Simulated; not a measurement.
**V_Mg in MgS (F-43m), charge 0**

Aim: the structure, spin and electronic states of V_Mg in MgS (F-43m) with charge 0. The model is a cell of 54 host atoms with 1 Mg taken out.

Program: an electronic-structure code. Level of theory: plane-wave PAW DFT, r2SCAN; relaxation and single points of a defect supercell. Results are calculated unless marked as measured.

### 1. Set-up

The cell holds 53 atoms: 26 Mg and 27 S. Cell: a = 12.014 Å, b = 12.014 Å, c = 12.014 Å, α = 60.0°, β = 60.0°, γ = 60.0°. It derives from MgS (space group F-43m). Nearest the centre at fractional (0.333, 0.667, 0.667): S34 at 2.45 Å, S30 at 2.45 Å, S18 at 2.45 Å, S35 at 2.45 Å, Mg29 at 4.00 Å, Mg33 at 4.00 Å, Mg13 at 4.00 Å, Mg25 at 4.00 Å.

Structure file:

```xyz
53
Lattice="0.0000 8.4952 8.4952 8.4952 0.0000 8.4952 8.4952 8.4952 0.0000" Properties=species:S:1:pos:R:3 pbc="T T T"
Mg    0.0000    0.0000    0.0000
S     1.4159    1.4159    1.4159
Mg    2.8317    2.8317    0.0000
S     4.2476    4.2476    1.4159
Mg    5.6634    5.6634    0.0000
S     7.0793    7.0793    1.4159
Mg    2.8317    0.0000    2.8317
S     4.2476    1.4159    4.2476
Mg    5.6634    2.8317    2.8317
S     7.0793    4.2476    4.2476
Mg    8.4952    5.6634    2.8317
S     9.9110    7.0793    4.2476
Mg    5.6634    0.0000    5.6634
S     7.0793    1.4159    7.0793
Mg    8.4952    2.8317    5.6634
S     9.9110    4.2476    7.0793
Mg   11.3269    5.6634    5.6634
S    12.7427    7.0793    7.0793
Mg    0.0000    2.8317    2.8317
S     1.4159    4.2476    4.2476
Mg    2.8317    5.6634    2.8317
S     4.2476    7.0793    4.2476
Mg    5.6634    8.4952    2.8317
S     7.0793    9.9110    4.2476
Mg    2.8317    2.8317    5.6634
S     4.2476    4.2476    7.0793
Mg    5.6634    5.6634    5.6634
S     7.0793    7.0793    7.0793
Mg    8.4952    8.4952    5.6634
S     9.9110    9.9110    7.0793
Mg    5.6634    2.8317    8.4952
S     7.0793    4.2476    9.9110
Mg    8.4952    5.6634    8.4952
S     9.9110    7.0793    9.9110
S    12.7427    9.9110    9.9110
Mg    0.0000    5.6634    5.6634
S     1.4159    7.0793    7.0793
Mg    2.8317    8.4952    5.6634
S     4.2476    9.9110    7.0793
Mg    5.6634   11.3269    5.6634
S     7.0793   12.7427    7.0793
Mg    2.8317    5.6634    8.4952
S     4.2476    7.0793    9.9110
Mg    5.6634    8.4952    8.4952
S     7.0793    9.9110    9.9110
Mg    8.4952   11.3269    8.4952
S     9.9110   12.7427    9.9110
Mg    5.6634    5.6634   11.3269
S     7.0793    7.0793   12.7427
Mg    8.4952    8.4952   11.3269
S     9.9110    9.9110   12.7427
Mg   11.3269   11.3269   11.3269
S    12.7427   12.7427   12.7427
```

Known beforehand: the electronic dielectric constant, 4.14, and the static one, 6.73, computed on the host (DFPT, PBEsol, on the r2SCAN cell), and a cell off the functional's own equilibrium shifts the ionic part.

The cell's shortest repeat is 12.0 Å.

### 2. Geometry, r2SCAN

Each atom starts 0.05 Å or so off its site in a random direction: a symmetric start keeps its symmetry, and would miss off-centre moves and Jahn–Teller distortions. Forces are taken at one point at (¼, ¼, ¼).

A first try with fixed occupations did not converge (60 cycles in all, 81 s). This run has a Fermi–Dirac width of 0.01 eV.

Input file q0.relax_smeared/input.yaml:

```yaml
crystal:
  lattice:
    - [0.0, 2.83172021, 2.83172021]
    - [2.83172021, 0.0, 2.83172021]
    - [2.83172021, 2.83172021, 0.0]
  atoms:
    - { symbol: Mg, position: [0.0, 0.0, 0.0] }
    - { symbol: S, position: [0.25, 0.25, 0.25] }
  supercell: [3, 3, 3]
  defects: [{ vacancy: 34 }]
basis:
  ecutwfc: 500
  xc_grid: 2
hamiltonian:
  xc: r2scan
  pseudopotentials: { kind: paw, paw: { folder: soft_1 } }
kpoints:
  mp_grid: { grid: [1, 1, 1], shift: [0.25, 0.25, 0.25] }
scf:
  occupations: { method: fermi_dirac, width: 0.01 }
  max_iter: 60
output:
  forces: true
  charged_corrections: { epsilon: 4.14, static_epsilon: 6.73 }
relax:
  f_tol: 0.02
  max_steps: 80
  random_displacement: { amplitude: 0.05, seed: 4850 }
checkpoint:
  write: "../q0.relax_smeared.run"
  compress: false
  write_wavefunctions: true
  write_every: 100000
```

Launch:

```
> dft run input.yaml --threads 4 --pin off --max-ram 15073MiB --backend cpu --events-out ev --progress --plain --runs-dir out
```

Numbers of over 12 decimals in the logs are rounded to 6 here.

Log:

```text
[... repeated set-up lines and file paths are left out, and long positions are rounded to six places ...]
Engine: dft, aarch64-unknown-linux-gnu
Pseudopotentials: kind: paw
Pseudopotential: Mg, paw, valence charge 10, recommended cutoff 500 eV (meta_gga), soft_1/Mg.paw
Pseudopotential: S, paw, valence charge 6, recommended cutoff 500 eV (meta_gga), soft_1/S.paw
Functional definition: r2SCAN
  parameter k0 = 0.174
  parameter k1 = 0.065
  parameter a1 = 4.9479
  exchange = r2scan_x(k0 = k0, k1 = k1, a1 = a1)
  correlation = r2scan_c
Crystal: 53 atoms, lattice volume = 1226.153 Å³
Basis set: ecut = 500 eV, 30923 PW (Γ), exchange–correlation on 180×180×180 points (8 copies of the dense FFT grid, shifted against one another)
Bands: 264, of which v1, the nominal top of the filled ones, is band 211 counted from 1 (210 counted from 0)
Symmetry: 1 space group operations
k-points: 1
Non-local potential: Mg, projectors of the file, l = 0: 3, l = 1: 2, l = 2: 1
Non-local potential: S, projectors of the file, l = 0: 2, l = 1: 2, l = 2: 1
PAW form: soft (Blöchl's): semilocal exchange-correlation on the pseudo side does not see the compensation charge
PAW frozen core: Mg, regenerated for the run's functional (the file was generated under x = pbe(κ = 0.804, μ = 0.219515), c = pbe(β = 0.066725))
PAW frozen core: S, regenerated for the run's functional (the file was generated under x = pbe(κ = 0.804, μ = 0.219515), c = pbe(β = 0.066725))
PAW one-centre angular grid: Mg, 302 points (default); XC on 224 Gauss nodes
PAW one-centre angular grid: S, 302 points (default); XC on 160 Gauss nodes
Initial density: superposition of atomic densities (chi_scale 0.1, normalization cell, long waves kept (reshape's long-wave potential 0.18 eV rms))
Initial wavefunctions: pseudopotential atomic-orbital guess
Functional: x = r2scan, c = r2scan; τ floored in thin density (d = 2e-4 eV/Å³)
SCF iter   1: F=—  HF=-74621.889558 eV  |F-HF|=—  |Δ(HF+E_count)|=         —  Δρ=4.16e-2  dr2=2.16e1  dr2_τ=4.35e-1  ethr=3.10e-3  ⟨swp⟩=6.0  Hψ=1010  notcnv=0  defer=43
preconditioner: auto → Resta (q_TF=auto, 2.284 Å⁻¹)  ε∞=3.2  [insulator: Δε(μ)=0.044 eV  Ē_g=10.535 eV  σ=0.010 eV  W_gap=0.80  n_scr=258 (ndim 8)  ℏωp=15.5 eV  f_vac=0.001  D(μ)=36.53/eV (n_scr^D=258)  ε∞_Penn≈3.2]
SCF iter   2: F=—  HF=-74623.168172 eV  |F-HF|=—  |Δ(HF+E_count)|=    1.28e0  Δρ=2.63e-2  dr2=1.57e1  dr2_τ=3.34e-1  ethr=3.10e-3  ⟨swp⟩=4.0  Hψ=523  notcnv=0  defer=48
SCF iter   3: F=—  HF=-74624.805262 eV  |F-HF|=—  |Δ(HF+E_count)|=    1.64e0  Δρ=1.89e-2  dr2=1.06e1  dr2_τ=3.43e-1  ethr=3.10e-3  ⟨swp⟩=3.0  Hψ=420  notcnv=0  defer=48
SCF iter   4: F=—  HF=-74625.587341 eV  |F-HF|=—  |Δ(HF+E_count)|=   7.82e-1  Δρ=1.86e-2  dr2=1.30e1  dr2_τ=2.95e-1  ethr=2.51e-3  ⟨swp⟩=3.0  Hψ=331  notcnv=0  defer=48
SCF iter   5: F=—  HF=-74624.516071 eV  |F-HF|=—  |Δ(HF+E_count)|=    1.07e0  Δρ=1.45e-2  dr2=8.16e0  dr2_τ=8.27e-2  ethr=2.51e-3  ⟨swp⟩=2.0  Hψ=310  notcnv=0  defer=48
SCF iter   6: F=—  HF=-74624.059859 eV  |F-HF|=—  |Δ(HF+E_count)|=   4.56e-1  Δρ=1.05e-2  dr2=4.21e0  dr2_τ=5.94e-2  ethr=1.93e-3  ⟨swp⟩=2.0  Hψ=218  notcnv=0  defer=48
SCF iter   7: F=—  HF=-74623.843359 eV  |F-HF|=—  |Δ(HF+E_count)|=   2.16e-1  Δρ=9.75e-3  dr2=3.76e0  dr2_τ=4.30e-2  ethr=9.98e-4  ⟨swp⟩=3.0  Hψ=304  notcnv=0  defer=48
SCF iter   8: F=—  HF=-74623.807568 eV  |F-HF|=—  |Δ(HF+E_count)|=   3.58e-2  Δρ=8.29e-3  dr2=2.55e0  dr2_τ=3.57e-2  ethr=8.91e-4  ⟨swp⟩=1.0  Hψ=304  notcnv=0  defer=48
SCF iter   9: F=—  HF=-74623.745040 eV  |F-HF|=—  |Δ(HF+E_count)|=   6.25e-2  Δρ=5.58e-3  dr2=1.21e0  dr2_τ=3.31e-3  ethr=6.04e-4  ⟨swp⟩=1.0  Hψ=216  notcnv=0  defer=48
SCF iter  10: F=—  HF=-74623.715686 eV  |F-HF|=—  |Δ(HF+E_count)|=   2.94e-2  Δρ=6.75e-3  dr2=1.72e0  dr2_τ=1.98e-2  ethr=2.86e-4  ⟨swp⟩=1.0  Hψ=216  notcnv=0  defer=48
SCF iter  11: F=—  HF=-74623.702046 eV  |F-HF|=—  |Δ(HF+E_count)|=   1.36e-2  Δρ=4.49e-3  dr2=7.63e-1  dr2_τ=1.54e-2  ethr=2.86e-4  ⟨swp⟩=1.0  Hψ=216  notcnv=0  defer=48
SCF iter  12: F=—  HF=-74623.692254 eV  |F-HF|=—  |Δ(HF+E_count)|=   9.79e-3  Δρ=3.95e-3  dr2=6.03e-1  dr2_τ=3.79e-3  ethr=1.81e-4  ⟨swp⟩=1.0  Hψ=216  notcnv=0  defer=48
SCF iter  13: F=—  HF=-74623.692138 eV  |F-HF|=—  |Δ(HF+E_count)|=   1.15e-4  Δρ=4.96e-3  dr2=9.75e-1  dr2_τ=1.19e-2  ethr=1.43e-4  ⟨swp⟩=1.0  Hψ=216  notcnv=0  defer=48
SCF iter  14: F=—  HF=-74623.696463 eV  |F-HF|=—  |Δ(HF+E_count)|=   4.32e-3  Δρ=4.59e-3  dr2=8.34e-1  dr2_τ=1.61e-2  ethr=1.43e-4  ⟨swp⟩=1.0  Hψ=216  notcnv=0  defer=48
SCF iter  15: F=—  HF=-74623.691016 eV  |F-HF|=—  |Δ(HF+E_count)|=   5.45e-3  Δρ=3.62e-3  dr2=5.19e-1  dr2_τ=8.65e-4  ethr=1.43e-4  ⟨swp⟩=1.0  Hψ=304  notcnv=0  defer=48
SCF iter  16: F=—  HF=-74623.684965 eV  |F-HF|=—  |Δ(HF+E_count)|=   6.05e-3  Δρ=6.08e-4  dr2=1.36e-2  dr2_τ=7.92e-4  ethr=1.23e-4  ⟨swp⟩=1.0  Hψ=216  notcnv=0  defer=48
SCF iter  17: F=—  HF=-74623.684905 eV  |F-HF|=—  |Δ(HF+E_count)|=   6.04e-5  Δρ=1.34e-4  dr2=6.41e-4  dr2_τ=3.70e-5  ethr=3.22e-6  ⟨swp⟩=1.0  Hψ=216  notcnv=0  defer=48
SCF iter  18: F=—  HF=-74623.685453 eV  |F-HF|=—  |Δ(HF+E_count)|=   5.49e-4  Δρ=6.99e-5  dr2=1.60e-4  dr2_τ=2.45e-6  ethr=1.52e-7  ⟨swp⟩=1.0  Hψ=216  notcnv=0  defer=48
SCF iter  19: F=—  HF=-74623.685453 eV  |F-HF|=—  |Δ(HF+E_count)|=   4.59e-8  Δρ=6.15e-5  dr2=1.43e-4  dr2_τ=7.08e-7  ethr=3.80e-8  ⟨swp⟩=1.0  Hψ=216  notcnv=0  defer=48
SCF iter  20: F=—  HF=-74623.685453 eV  |F-HF|=—  |Δ(HF+E_count)|=   5.32e-7  Δρ=2.91e-5  dr2=3.20e-5  dr2_τ=5.36e-7  ethr=3.38e-8  ⟨swp⟩=1.0  Hψ=216  notcnv=0  defer=48
SCF iter  21: F=—  HF=-74623.685453 eV  |F-HF|=—  |Δ(HF+E_count)|=   4.43e-7  Δρ=4.00e-5  dr2=6.18e-5  dr2_τ=1.03e-6  ethr=7.59e-9  ⟨swp⟩=1.0  Hψ=216  notcnv=0  defer=48
SCF iter  22: F=—  HF=-74623.685453 eV  |F-HF|=—  |Δ(HF+E_count)|=   5.03e-7  Δρ=1.62e-5  dr2=1.01e-5  dr2_τ=3.05e-8  ethr=7.59e-9  ⟨swp⟩=1.0  Hψ=216  notcnv=0  defer=48
SCF iter  23: F=-74623.685452 eV  HF=-74623.685453 eV  |F-HF|=3.48e-7  |Δ(HF+E_count)|=   8.51e-8  Δρ=3.23e-6  dr2=4.05e-7  dr2_τ=4.36e-9  ethr=2.37e-9  ⟨swp⟩=2.0  Hψ=372  notcnv=0
SCF 1 converged in 23 iterations: F = -74623.685452 eV  dr2 = 4.05e-7
  greatest PAW one-centre occupation: 1.000 electrons in one spin orbital (limit 2), on the Mg atom at site 14 (counted from 0), in its partial waves of l = 0
relax step   1: F+E_penalty+E_count = -74623.68545232 eV  Δ(F+E_penalty+E_count) = +0.000e0 eV  max|allowed force component| = 5.822e-1 eV/Å  Δτ_max = 0.0000 Å  (23 SCF iters, dr2 threshold 1.00e-5 eV, accepted)
[... the SCF cycles and remarks between the steps are left out from here to the last step ...]
relax step   2: F+E_penalty+E_count = -74624.14887875 eV  Δ(F+E_penalty+E_count) = -4.634e-1 eV  max|allowed force component| = 2.503e-1 eV/Å  Δτ_max = 0.0929 Å  (17 SCF iters, dr2 threshold 2.12e-5 eV, accepted)
relax step   3: F+E_penalty+E_count = -74624.23417831 eV  Δ(F+E_penalty+E_count) = -8.530e-2 eV  max|allowed force component| = 7.415e-2 eV/Å  Δτ_max = 0.2000 Å  (37 SCF iters, dr2 threshold 3.92e-6 eV, accepted)
relax step   4: F+E_penalty+E_count = -74624.23144626 eV  Δ(F+E_penalty+E_count) = +2.732e-3 eV  max|allowed force component| = 9.649e-2 eV/Å  Δτ_max = 0.1154 Å  (20 SCF iters, dr2 threshold 4.83e-7 eV, rejected (line search))
relax step   5: F+E_penalty+E_count = -74624.24195470 eV  Δ(F+E_penalty+E_count) = -7.776e-3 eV  max|allowed force component| = 1.431e-2 eV/Å  Δτ_max = 0.0459 Å  (22 SCF iters, accepted)
SCF iter   1: F=—  HF=-74624.240902 eV  |F-HF|=—  |Δ(HF+E_count)|=         —  Δρ=1.02e-3  dr2=3.95e-2  dr2_τ=3.42e-3  ethr=1.57e-4  ⟨swp⟩=5.0  Hψ=525  notcnv=0  defer=44
SCF iter   2: F=—  HF=-74624.241968 eV  |F-HF|=—  |Δ(HF+E_count)|=   1.07e-3  Δρ=4.78e-4  dr2=9.92e-3  dr2_τ=6.66e-5  ethr=9.36e-6  ⟨swp⟩=2.0  Hψ=308  notcnv=0  defer=48
SCF iter   3: F=—  HF=-74624.241813 eV  |F-HF|=—  |Δ(HF+E_count)|=   1.55e-4  Δρ=1.29e-4  dr2=6.13e-4  dr2_τ=5.98e-5  ethr=2.35e-6  ⟨swp⟩=1.0  Hψ=216  notcnv=0  defer=48
SCF iter   4: F=—  HF=-74624.241795 eV  |F-HF|=—  |Δ(HF+E_count)|=   1.83e-5  Δρ=6.50e-5  dr2=1.82e-4  dr2_τ=1.44e-6  ethr=1.45e-7  ⟨swp⟩=2.0  Hψ=292  notcnv=0  defer=48
SCF iter   5: F=—  HF=-74624.241768 eV  |F-HF|=—  |Δ(HF+E_count)|=   2.63e-5  Δρ=3.75e-5  dr2=5.74e-5  dr2_τ=1.93e-7  ethr=4.32e-8  ⟨swp⟩=2.0  Hψ=235  notcnv=0  defer=48
SCF iter   6: F=—  HF=-74624.242340 eV  |F-HF|=—  |Δ(HF+E_count)|=   5.72e-4  Δρ=2.46e-5  dr2=1.94e-5  dr2_τ=1.38e-7  ethr=1.36e-8  ⟨swp⟩=1.0  Hψ=216  notcnv=0  defer=48
SCF iter   7: F=—  HF=-74624.242340 eV  |F-HF|=—  |Δ(HF+E_count)|=   3.43e-7  Δρ=2.15e-5  dr2=1.51e-5  dr2_τ=7.60e-8  ethr=4.59e-9  ⟨swp⟩=1.0  Hψ=216  notcnv=0  defer=48
SCF iter   8: F=—  HF=-74624.242340 eV  |F-HF|=—  |Δ(HF+E_count)|=   7.76e-8  Δρ=1.49e-5  dr2=7.62e-6  dr2_τ=3.00e-8  ethr=3.58e-9  ⟨swp⟩=1.0  Hψ=216  notcnv=0  defer=48
SCF iter   9: F=—  HF=-74624.242339 eV  |F-HF|=—  |Δ(HF+E_count)|=   2.44e-7  Δρ=8.75e-6  dr2=2.91e-6  dr2_τ=1.80e-8  ethr=1.81e-9  ⟨swp⟩=1.0  Hψ=216  notcnv=0  defer=48
SCF iter  10: F=—  HF=-74624.242339 eV  |F-HF|=—  |Δ(HF+E_count)|=   3.29e-7  Δρ=7.05e-6  dr2=1.88e-6  dr2_τ=7.11e-9  ethr=6.89e-10  ⟨swp⟩=2.0  Hψ=286  notcnv=0  defer=48
SCF iter  11: F=—  HF=-74624.242339 eV  |F-HF|=—  |Δ(HF+E_count)|=   2.24e-7  Δρ=5.70e-6  dr2=1.20e-6  dr2_τ=7.21e-9  ethr=4.46e-10  ⟨swp⟩=2.0  Hψ=234  notcnv=0  defer=48
SCF iter  12: F=—  HF=-74624.242339 eV  |F-HF|=—  |Δ(HF+E_count)|=   1.49e-7  Δρ=4.19e-6  dr2=5.45e-7  dr2_τ=4.30e-9  ethr=2.85e-10  ⟨swp⟩=2.0  Hψ=268  notcnv=0  defer=48
SCF iter  13: F=—  HF=-74624.242339 eV  |F-HF|=—  |Δ(HF+E_count)|=   1.06e-8  Δρ=3.13e-6  dr2=3.29e-7  dr2_τ=2.16e-9  ethr=1.29e-10  ⟨swp⟩=2.0  Hψ=287  notcnv=0  defer=48
SCF iter  14: F=—  HF=-74624.242339 eV  |F-HF|=—  |Δ(HF+E_count)|=   8.41e-9  Δρ=2.37e-6  dr2=1.97e-7  dr2_τ=8.93e-10  ethr=7.79e-11  ⟨swp⟩=2.0  Hψ=287  notcnv=0  defer=48
SCF iter  15: F=—  HF=-74624.242339 eV  |F-HF|=—  |Δ(HF+E_count)|=   1.44e-8  Δρ=1.80e-6  dr2=1.15e-7  dr2_τ=5.68e-10  ethr=4.67e-11  ⟨swp⟩=2.0  Hψ=287  notcnv=0  defer=48
SCF iter  16: F=-74624.242339 eV  HF=-74624.242339 eV  |F-HF|=5.82e-8  |Δ(HF+E_count)|=   1.29e-8  Δρ=1.51e-6  dr2=7.66e-8  dr2_τ=3.10e-10  ethr=2.37e-11  ⟨swp⟩=4.0  Hψ=665  notcnv=0
SCF 6 converged in 16 iterations: F = -74624.242339 eV  dr2 = 7.66e-8
relax step   6: F+E_penalty+E_count = -74624.24233852 eV  Δ(F+E_penalty+E_count) = -3.838e-4 eV  max|allowed force component| = 8.575e-3 eV/Å  Δτ_max = 0.0093 Å  (16 SCF iters, accepted)
NSCF: frozen V_eff on 1 k-points
the search or the solves at the SCF's close seem to have found levels that the self-consistency loop had missed (the run counts 1). By its estimate they hold under 1e-12 electrons; where the run keeps them, the occupations were computed again with them
iter 1 solved again at ethr=1.84e-11 eV; its pass at ethr=3.10e-3 eV (dr2=7.77e-8 eV) is discarded
SCF iter   1: F=—  HF=-74624.242339 eV  |F-HF|=—  |Δ(HF+E_count)|=         —  Δρ=1.51e-6  dr2=7.66e-8  dr2_τ=3.11e-10  ethr=1.84e-11  ⟨swp⟩=1.0  Hψ=734  notcnv=0
SCF iter   2: F=-74624.242339 eV  HF=-74624.242339 eV  |F-HF|=5.17e-8  |Δ(HF+E_count)|=  8.73e-10  Δρ=1.36e-6  dr2=6.42e-8  dr2_τ=2.15e-10  ethr=1.82e-11  ⟨swp⟩=3.0  Hψ=587  notcnv=0
SCF 7 converged in 2 iterations: F = -74624.242339 eV  dr2 = 6.42e-8
NSCF: frozen V_eff on 1 k-points
the band table was solved once a step of the walk had ended and its energy, with any forces and stress, was formed, with the checks that follow a solve (887 applications of the Hamiltonian). They found nothing against the state; [...]
SCF converged after 2 iterations
Free energy (F): -74624.242339 eV
Harris-Foulkes:  -74624.242339 eV  (|F-HF|=5.17e-8)
Internal energy: -74624.217188 eV  (E = F + TS)
E sigma→0 (E₀):  -74624.229763 eV
Entropy (-TS):   -0.025151 eV (-0.475 meV/atom)
Fermi energy:    2.951336 eV
--- Per-component energies (eV) ---
  E_band       = -10172.332976
  E_kinetic    = 4699.754883
  E_local      = -52631.599325  (includes V_loc(G=0)·N_el)
  E_nonlocal   = 5995.423766
  E_hartree    = 18386.114604
  E_xc         = -2942.853154
  E_vxc        = -3375.383974  (∫ρ·V_xc dr)
  E_paw        = -24587.430383  (= ΣΔE_a)
  E_vpaw       = -1809.227146  (= ΣTr[D̂ρ^β])
  E_aug_tail   = -0.000517  (compensation charges beyond the density's cutoff)
  E_vtau       = 176.466776  (kinetic-family band-sum trace: ∫τ·v_τ [+ j·A + Jᵃ·Aᵃ] dr)
  E_ewald      = -23539.981951
  E_core_change = -3.645111  (= ΣΔE_core)
  E_smearing   = -0.025151  (= −TS)
  E_closure    = 0.000000  (closes the sum)
  Σ components = -74624.242339   (vs F -74624.242339, Δ=0.00e0)
--- Forces (eV/Å), atoms counted from 1 ---
  atom   1  Mg    -0.00288749    -0.00186341    -0.00113367
  atom   2  S     -0.00039384     0.00165362    -0.00071013
  [... 10 atoms left out ...]
  atom  13  Mg    -0.00099949     0.00623477    -0.00029773
  [... 4 atoms left out ...]
  atom  18  S      0.00466957    -0.00434253    -0.00533422
  [... 4 atoms left out ...]
  atom  23  Mg     0.00198373    -0.00445113    -0.00036924
  [... 1 atom left out ...]
  atom  25  Mg    -0.00272402     0.00090821    -0.00036615
  [... 4 atoms left out ...]
  atom  30  S      0.00847326     0.00047563     0.00250569
  atom  31  Mg    -0.00189900     0.00041227    -0.00376411
  [... 2 atoms left out ...]
  atom  34  S     -0.00134213    -0.00218058     0.00116282
  atom  35  S     -0.00368860     0.00388327    -0.00323650
  [... 10 atoms left out ...]
  atom  46  Mg    -0.00019485     0.00194549    -0.00029784
  [... 5 atoms left out ...]
  atom  52  Mg    -0.00786836     0.00403173     0.00415071
  [... 1 atom left out ...]
  max |Σ_I F_I| component: 1.61e-2 eV/Å
--- Band table (eV) ---
  k-point 0: bands = ["-73.9819", "-73.9641", "-73.9636", "-73.9382", [... 256 left out ...] "10.8175", "10.8334", "10.9781", "10.9801"]
--- Relaxed structure (6 steps of the walk, 5 accepted, 0 SCFs on fresh bases) ---
  F+E_penalty+E_count = -74624.24233852 eV   max|allowed force component| = 8.575e-3 eV/Å
  atoms:
    - { symbol: Mg, position: [0.000949, -0.001788, -0.000492] }
    - { symbol: S, position: [0.083093, 0.082162, 0.083660] }
    [... 10 atoms left out ...]
    - { symbol: Mg, position: [-0.001482, 0.663856, 0.003549] }
    [... 4 atoms left out ...]
    - { symbol: S, position: [0.053047, 0.756557, 0.757868] }
    [... 4 atoms left out ...]
    - { symbol: Mg, position: [0.335221, -0.003424, 0.665966] }
    [... 1 atom left out ...]
    - { symbol: Mg, position: [0.331996, 0.335113, 0.002190] }
    [... 4 atoms left out ...]
    - { symbol: S, position: [0.419880, 0.406244, 0.755178] }
    - { symbol: Mg, position: [0.335524, 0.665370, -0.002974] }
    [... 2 atoms left out ...]
    - { symbol: S, position: [0.419502, 0.753529, 0.410438] }
    - { symbol: S, position: [0.424488, 0.749967, 0.749999] }
    [... 10 atoms left out ...]
    - { symbol: Mg, position: [0.666521, 0.336657, 0.665937] }
    [... 5 atoms left out ...]
    - { symbol: Mg, position: [0.668758, 0.663278, 0.664043] }
    [... 1 atom left out ...]
```

The job ended after 4.3 min (4 threads of Arm Neoverse V2, shared host; peak memory 2.8 GiB).

Relaxation path:

```tsv
step	energy less that of the first step (eV)	largest force component (eV/Å)
1	0.0000	0.5822
2	-0.4634	0.2503
3	-0.5487	0.0741
4	-0.5460	0.0965
5	-0.5565	0.0143
6	-0.5569	0.0086
```

Relaxation step 4 was tried and not accepted.

The atoms that moved most (Å, from the sites as typed, ahead of the random displacement, the mean shift of all atoms taken out):

```tsv
atom	dx	dy	dz	length
S18	0.125	-0.192	-0.192	0.299
S35	0.002	0.065	0.075	0.099
S30	-0.042	0.069	-0.052	0.097
Mg17	-0.059	-0.051	-0.051	0.093
S34	-0.021	-0.031	0.063	0.073
Mg52	-0.049	-0.006	-0.002	0.049
Mg50	0.028	0.038	-0.009	0.048
S51	-0.019	0.018	0.038	0.046
```

The largest force component ends at 0.0086 eV/Å, within the tolerance of 0.02 eV/Å. The energy fell by 0.56 eV, counted from the randomly displaced start.

Neighbours of the ideal centre at the end:

```tsv
atom	distance (Å)
S34	2.514
S35	2.529
S30	2.555
S18	2.750
Mg23	3.971
Mg50	3.974
Mg31	3.974
Mg33	3.975
Mg46	3.984
Mg21	3.988
Mg52	3.994
Mg29	3.996
Mg25	4.007
Mg5	4.026
Mg13	4.035
```

(Part 1 of 2 ends here.)

[Logs are printed without paths, hosts, clocks, repeated set-up lines and the standing remarks that a program may print on its own settings, such as how far it seeks lower states.]

[Hosts, paths, dates, database ids (printed as entryN), source tags and the programs' standing remarks are cut or masked in the printed files.]

[A defect's name tells the site on which it was built; relaxed atoms can leave that site.]

[For some hosts the program warned that the k-mesh of the response run may be too coarse for force constants and the static dielectric constant; such warnings are not shown here.]
